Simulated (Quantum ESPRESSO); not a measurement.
# ZnS (Wurtzite-2H): functionals and potentials for phonons, part 5 of 5

Wanted: the same phonon run on ZnS (Wurtzite-2H) at several levels.

Quantum ESPRESSO 7.5; DFT LDA, scalar-relativistic, plane waves, PseudoDojo norm-conserving pseudopotentials.

So far, highest mode moved by the LO-TO term (cm⁻¹): step 7 (the LO-TO splitting (1 0 0)) 346; step 8 (q direction 0×0×1) 348; step 9 (q direction 1×1×1) 347; step 16 (PBE PseudoDojo norm-conserving, cell volume +8.8 %, q direction …) 326.

The database entry behind the starting cell has ideal inner coordinates that were not refined, so it need not match the best structure at ambient conditions.

## (19) Zone-centre response, PBEsol, PseudoDojo NC

Level of this step: DFT PBEsol, scalar-relativistic, plane waves, PseudoDojo norm-conserving pseudopotentials (Quantum ESPRESSO).

It starts from a fresh copy of the ground state of step 18.

ph.in reads:

```
phonons
&INPUTPH
  prefix = 'x'
  outdir = './tmp'
  fildyn = 'g.dyn'
  tr2_ph = 1.0d-18
  epsil  = .true.
/
0.000000000000 0.000000000000 0.000000000000
```

The run is started by

```
> OMP_NUM_THREADS=1 mpirun -n 4 ph.x -nk 4 -in ph.in > ph.out
```

Output:

```text
[banners, grids, parts of the stress and lines that vanish by symmetry left out]
[banner, memory and clock lines left out]
Program PHONON v.7.5

[...]
Exchange-correlation= PBESOL
                           (   1   4  10   8   0   0   0)
[...]
kinetic-energy cut-off    =      84.0000  Ry
     charge density cut-off    =     336.0000  Ry
     convergence threshold     =      1.0E-18
[...]
Exchange-correlation= PBESOL
                           (   1   4  10   8   0   0   0)
[...]
q = (   0.0000000   0.0000000   0.0000000 )
     13 Sym.Ops. (with q -> -q+G )
     G cutoff =  435.2491  (  53913 G-vectors)     FFT grid: ( 45, 45, 72)
     number of k points=    21
[...]
Mode symmetry, C_6v (6mm)  point group:
[...]
Dielectric constant
[...]
End of electric fields calculation
          Dielectric constant in cartesian axis
          (       6.334611266       0.000000000       0.000000000 )
[...]
freq (    2) =       0.069359 [THz] =       2.313563 [cm-1]
     freq (    3) =       0.069359 [THz] =       2.313563 [cm-1]
     freq (    4) =       2.012460 [THz] =      67.128456 [cm-1]
     freq (    5) =       2.012460 [THz] =      67.128456 [cm-1]
     freq (    6) =       5.783473 [THz] =     192.915899 [cm-1]
     freq (    7) =       8.278056 [THz] =     276.126240 [cm-1]
     freq (    8) =       8.414039 [THz] =     280.662137 [cm-1]
     freq (    9) =       8.414039 [THz] =     280.662137 [cm-1]
     freq (   10) =       8.571420 [THz] =     285.911795 [cm-1]
     freq (   11) =       8.571420 [THz] =     285.911795 [cm-1]
     freq (   12) =      10.067875 [THz] =     335.828172 [cm-1]
[...]
Mode symmetry, C_6v (6mm)  point group:
     freq (   1-   1) =          1.6  [cm-1]   --> A_1             I+R
     freq (   2-   3) =          2.3  [cm-1]   --> E_1             I+R
     freq (   4-   5) =         67.1  [cm-1]   --> E_2             R
     freq (   6-   6) =        192.9  [cm-1]   --> B_1
     freq (   7-   7) =        276.1  [cm-1]   --> A_1             I+R
     freq (   8-   9) =        280.7  [cm-1]   --> E_1             I+R
     freq (  10-  11) =        285.9  [cm-1]   --> E_2             R
     freq (  12-  12) =        335.8  [cm-1]   --> B_1
```

Wall time 25 min (4 MPI ranks of Arm Neoverse V1, shared host).

This step gave:

```
miss of the charge sum rule                                       : 0.1433 e
largest acoustic frequency at the zone centre before the sum rule : 2.31 cm⁻¹
highest optical zone-centre mode (no LO-TO term)                  : 335.8 cm⁻¹
lowest optical zone-centre mode                                   : 67.13 cm⁻¹
mean high-frequency dielectric constant                           : 6.306
largest Born charge in size (third of the trace)                  : 1.981 e
```

Born charge (rows field, columns displacement), before the sum rule (e), principal values of the symmetric part by kind of site:

| atom | atoms with these values | low | middle | high | mean |
| --- | --- | --- | --- | --- | --- |
| Zn1 | 2 | 1.90 | 1.90 | 2.00 | 1.93 |
| S3 | 2 | -2.01 | -1.97 | -1.97 | -1.98 |

In full for Zn1:

```
1.90 0.00 0.00
0.00 1.90 0.00
0.00 0.00 2.00
```

The acoustic modes at Γ come out as far as 2.3 cm⁻¹ from zero, where they should vanish, a small numerical error; the Born charges miss their sum rule by 0.14 e, too much: mesh or cutoff is short for the field response.

## (20) Zone-centre analysis, PBEsol, PseudoDojo NC

dynmat.in reads:

```
&INPUT
  fildyn = 'g.dyn'
  asr    = 'crystal'
  fileig = 'dynmat.eig'
  lperm  = .true.
/
```

The run is started by

```
> dynmat.x -in dynmat.in > dynmat.out
```

Output:

```text
[banners, grids, parts of the stress and lines that vanish by symmetry left out]
[banner, memory and clock lines left out]
Program DYNMAT v.7.5

     Reading Dynamical Matrix from file g.dyn
     ...Force constants read
     ...epsilon and Z* read
     Acoustic Sum Rule: || Z*(ASR) - Z*(orig)|| =    1.015719E-01
     Acoustic Sum Rule: ||dyn(ASR) - dyn(orig)||=    7.239694E-05
     A direction for q was not specified:TO-LO splitting will be absent

     Polarizability (A^3 units)
     multiply by 0.361191 for Clausius-Mossotti correction
        32.691780    0.000000    0.000000
         0.000000   32.691780   -0.000000
[...]
IR activities are in (D/A)^2/amu units

# mode   [cm-1]    [THz]      IR
    1     -0.00   -0.0000    0.0000
    2     -0.00   -0.0000    0.0000
[...]
11    285.91    8.5714    0.0000
   12    335.83   10.0679    0.0000

Electronic dielectric permittivity tensor (relative, adimensional)
[...]
... with zone-center polar mode contributions
[...]
0.000000    9.147010   -0.000000
        -0.000000   -0.000000    9.384678

[end of the log left out, with the tail of the file of modes that dynmat.x writes under the same name]
```

Wall time 0.46 s (1 thread).

Read from the output:

| Quantity | Value |
| --- | --- |
| mean static dielectric constant | 9.226 |

Unit eigenvectors of the mass-weighted matrix after the sum rule; no LO-TO term. Modes at Γ, with each element's share of the kinetic energy:

| mode | frequency (cm⁻¹) | symmetry | Zn % | S % |
| --- | --- | --- | --- | --- |
| 1 | 0.0 | acoustic | 67 | 33 |
| 2 | 0.0 | acoustic | 67 | 33 |
| 3 | 0.0 | acoustic | 67 | 33 |
| 4 | 67.1 | E2 | 75 | 25 |
| 5 | 67.1 | E2 | 75 | 25 |
| 6 | 192.9 | B1 | 97 | 3 |
| 7 | 276.1 | A1 | 33 | 67 |
| 8 | 280.7 | E1 | 33 | 67 |
| 9 | 280.7 | E1 | 33 | 67 |
| 10 | 285.9 | E2 | 25 | 75 |
| 11 | 285.9 | E2 | 25 | 75 |
| 12 | 335.8 | B1 | 3 | 97 |

With PBEsol and PseudoDojo NC the highest optical mode lies at 336 cm⁻¹, -3.6 % from the first level, in a cell 3.5 % larger.

## (21) Check by a frozen phonon, PBEsol, PseudoDojo NC

The atoms are moved along one mode, by 0.015 Å at most in any Cartesian component, and the restoring forces give its frequency without the response code: a check of the response kernel of this functional.

frozen.in reads:

```
&CONTROL
  calculation = 'scf'
  prefix      = 'x'
  outdir      = './tmp'
  pseudo_dir  = './pseudo'
  tprnfor     = .true.
/
&SYSTEM
  ibrav       = 4
  celldm(1)   = 7.15120367
  celldm(3)   = 1.64086995
  nat         = 4
  ntyp        = 2
  ecutwfc     = 84.0
  occupations = 'fixed'
  nbnd        = 28
/
&ELECTRONS
  conv_thr         = 1.0d-11
  mixing_beta      = 0.7
  electron_maxstep = 100
/
ATOMIC_SPECIES
 Zn     65.3800  Zn.upf
 S      32.0600  S.upf
ATOMIC_POSITIONS crystal
 Zn     0.333333333   0.666666667   0.000086480
 Zn     0.666666667   0.333333333   0.500715231
 S      0.333333333   0.666666667   0.377014810
 S      0.666666667   0.333333333   0.872183479
K_POINTS automatic
 6 6 4 0 0 0
```

The run is started by

```
> OMP_NUM_THREADS=1 mpirun -n 4 pw.x -nk 4 -in frozen.in > frozen.out
```

Output:

```text
[banners, grids, parts of the stress and lines that vanish by symmetry left out]
[banner, memory and clock lines left out]
Program PWSCF v.7.5

[...]
kinetic-energy cutoff     =      84.0000  Ry
     charge density cutoff     =     336.0000  Ry
     scf convergence threshold =      1.0E-11
[...]
Exchange-correlation= PBESOL
                           (   1   4  10   8   0   0   0)
[...]
6 Sym. Ops. (no inversion) found
[...]
number of k points=    24
[...]
End of self-consistent calculation
[...]
highest occupied, lowest unoccupied level (ev):     7.5866    9.7369
!    total energy              =    -879.97167436 Ry
[...]
convergence has been achieved in  13 iterations
[...]
atom    1 type  1   force =     0.00000000    0.00000000    0.00191751
     atom    2 type  1   force =     0.00000000    0.00000000   -0.00220842
     atom    3 type  2   force =     0.00000000    0.00000000   -0.00761604
     atom    4 type  2   force =     0.00000000    0.00000000    0.00790696
     Total force =     0.011361     Total SCF correction =     0.000021

     XML data file, charge density, pseudopotentials, collected wavefunctions
```

It took 30 s on 4 MPI ranks; 2 min of CPU time.

Numbers from this step:

* gap on the k-mesh: 2.150 eV
* frequency from the forces: 335.9 cm⁻¹
* frequency from linear response: 335.8 cm⁻¹

The forces give 335.9 cm⁻¹ against 335.8 cm⁻¹ from linear response after the sum rule.

## (22) Check by a frozen phonon, PBEsol, PseudoDojo NC

The atoms are moved along one mode, by 0.015 Å at most in any Cartesian component, and the restoring forces give its frequency without the response code: a check of the response kernel of this functional.

frozen.in, as its differences from that of step 21:

```diff
@@ -26,6 +26,6 @@
 ATOMIC_POSITIONS crystal
- Zn     0.333333333   0.666666667   0.000086480
- Zn     0.666666667   0.333333333   0.500715231
- S      0.333333333   0.666666667   0.377014810
- S      0.666666667   0.333333333   0.872183479
+ Zn     0.336218287   0.664508988   0.000400855
+ Zn     0.663781713   0.335491012   0.500400855
+ S      0.330936076   0.668460320   0.374599145
+ S      0.669063924   0.331539680   0.874599145
 K_POINTS automatic
```

Output:

```text
[banners, grids, parts of the stress and lines that vanish by symmetry left out]
[banner, memory and clock lines left out]
Program PWSCF v.7.5

[...]
kinetic-energy cutoff     =      84.0000  Ry
     charge density cutoff     =     336.0000  Ry
     scf convergence threshold =      1.0E-11
[...]
Exchange-correlation= PBESOL
                           (   1   4  10   8   0   0   0)
[...]
2 Sym. Ops. (no inversion) found ( 1 have fractional translation)
[...]
number of k points=    60
[...]
End of self-consistent calculation
[...]
highest occupied, lowest unoccupied level (ev):     7.5927    9.7374
!    total energy              =    -879.97187247 Ry
[...]
convergence has been achieved in  10 iterations
[...]
atom    1 type  1   force =    -0.00063942    0.00030368    0.00003927
     atom    2 type  1   force =     0.00063942   -0.00030368    0.00003927
     atom    3 type  2   force =     0.00025407   -0.00011902   -0.00003927
     atom    4 type  2   force =    -0.00025407    0.00011902   -0.00003927
     Total force =     0.001080     Total SCF correction =     0.000002

     XML data file, charge density, pseudopotentials, collected wavefunctions
```

It took 60 s on 4 MPI ranks.

Read from the output:

```
gap on the k-mesh              : 2.145 eV
frequency from the forces      : 67.3 cm⁻¹
frequency from linear response : 67.1 cm⁻¹
```

The forces give 67.3 cm⁻¹ against 67.1 cm⁻¹ from linear response after the sum rule.

## (23) Modes along a direction of q (0 0 1)

dynmat.in reads:

```
&INPUT
  fildyn = 'g.dyn'
  asr    = 'crystal'
  fileig = 'dynmat.eig'
  q(1)   = 0.0
  q(2)   = 0.0
  q(3)   = 1.0
/
```

The run is started by

```
> dynmat.x -in dynmat.in > dynmat.out
```

Output:

```text
[banners, grids, parts of the stress and lines that vanish by symmetry left out]
[banner, memory and clock lines left out]
Program DYNMAT v.7.5

     Reading Dynamical Matrix from file g.dyn
     ...Force constants read
     ...epsilon and Z* read
     Acoustic Sum Rule: || Z*(ASR) - Z*(orig)|| =    1.015719E-01
     Acoustic Sum Rule: ||dyn(ASR) - dyn(orig)||=    7.239694E-05

     Polarizability (A^3 units)
     multiply by 0.361191 for Clausius-Mossotti correction
        32.691780    0.000000    0.000000
         0.000000   32.691780   -0.000000
         0.000000    0.000000   32.162975

     IR activities are in (D/A)^2/amu units

# mode   [cm-1]    [THz]      IR
    1     -0.00   -0.0000    0.0000
    2     -0.00   -0.0000    0.0000
[...]
11    335.83   10.0679    0.0000
   12    338.41   10.1453    8.6347

[end of the log left out, with the tail of the file of modes that dynmat.x writes under the same name]
```

Elapsed: 0.46 s, on 1 thread.

Numbers from this step:

```
highest mode moved by the LO-TO term : 338.4 cm⁻¹
```

Zone-centre frequencies as printed; negative means imaginary. Modes:

| mode | frequency (cm⁻¹) |
| --- | --- |
| 1 | 0 |
| 2 | 0 |
| 3 | 0 |
| 4 | 67.13 |
| 5 | 67.13 |
| 6 | 192.9 |
| 7 | 280.7 |
| 8 | 280.7 |
| 9 | 285.9 |
| 10 | 285.9 |
| 11 | 335.8 |
| 12 | 338.4 |

The field moves one mode, from 276 to 338 cm⁻¹; the others stay.

## (24) All levels side by side

Crystal sum rule. Levels:

| functional | potentials | ecutwfc (Ry) | k mesh | volume (Å³/atom) | pressure (GPa) | gap (eV) | optical mode 1 (cm⁻¹) | optical mode 2 (cm⁻¹) | optical mode 3 (cm⁻¹) | optical mode 4 (cm⁻¹) | optical mode 5 (cm⁻¹) | optical mode 6 (cm⁻¹) | optical mode 7 (cm⁻¹) | optical mode 8 (cm⁻¹) | optical mode 9 (cm⁻¹) | mean ε∞ | CPU time (s) |
| --- | --- | --- | --- | --- | --- | --- | --- | --- | --- | --- | --- | --- | --- | --- | --- | --- | --- |
| LDA | PseudoDojo norm-conserving | 84 | 6x6x4 | 18.6 | 0 | 2.188 | 68.13 | 68.13 | 198.7 | 289.8 | 293.7 | 293.7 | 298.8 | 298.8 | 348.5 | 6.419 | 6000 |
| PBE | PseudoDojo norm-conserving | 84 | 6x6x4 | 20.24 | 0 | 2.07 | 69.51 | 69.51 | 187.3 | 256.5 | 261.9 | 261.9 | 266.8 | 266.8 | 320 | 6.138 | 6362 |
| PBEsol | PseudoDojo norm-conserving | 84 | 6x6x4 | 19.25 | 0 | 2.152 | 67.13 | 67.13 | 192.9 | 276.1 | 280.7 | 280.7 | 285.9 | 285.9 | 335.8 | 6.306 | 6179 |

## (25) Summary of results

```json
{
  "space group after relaxation": "P6_3mc",
  "volume per atom": "18.6 Å³",
  "gap on the k-mesh": "2.19 eV",
  "highest optical zone-centre mode (no LO-TO term)": "348.5 cm⁻¹",
  "lowest optical zone-centre mode": "68.1 cm⁻¹",
  "highest mode moved by the LO-TO term (probably not converged in the k mesh)": "348.0 cm⁻¹",
  "mean high-frequency dielectric constant (probably not converged in the k mesh)": "6.42",
  "largest Born charge in size (third of the trace) (probably not converged in the k mesh)": "1.94 e",
  "mean static dielectric constant (probably not converged in the k mesh)": "9.04",
  "imaginary optical modes at the zone centre, first level (no q mesh in this session)": "none",
  "highest listed optical mode, LDA with PseudoDojo NC": "348.5 cm⁻¹",
  "highest listed optical mode, PBE with PseudoDojo NC": "320.0 cm⁻¹",
  "highest listed optical mode, PBEsol with PseudoDojo NC": "335.8 cm⁻¹"
}
```

Counted from their means, the levels span 8.5 % in volume and 8.5 % in the highest listed mode. Levels with a larger cell give a softer mode. At the LDA level the optical modes of ZnS (Wurtzite-2H) at the zone centre (no LO-TO term) run from 68 to 348 cm⁻¹. Along the directions run, the highest mode that the macroscopic field moves lies at 348 cm⁻¹. Lattice motion raises the mean dielectric constant from 6.419 to 9.042. The Born charges miss their sum rule by 0.16 e, a sign that the k mesh or the cutoff is short for the field response. ε∞, the Born charges and what follows from them are probably not converged in the k mesh. Of the 9 optical modes, 4 are Raman active alone, 2 are silent and 3 are both infrared and Raman active. These are harmonic frequencies at zero temperature: anharmonic shifts and linewidths and thermal expansion are left out.

[Host names and launcher messages were left out of these logs when they were recorded.]

[Logs are printed without paths, hosts, clocks, repeated set-up lines and the standing remarks that a program may print on its own settings, such as how far it seeks lower states.]

[Hosts, paths, dates, database ids (printed as entryN), source tags and the programs' standing remarks are cut or masked in the printed files.]
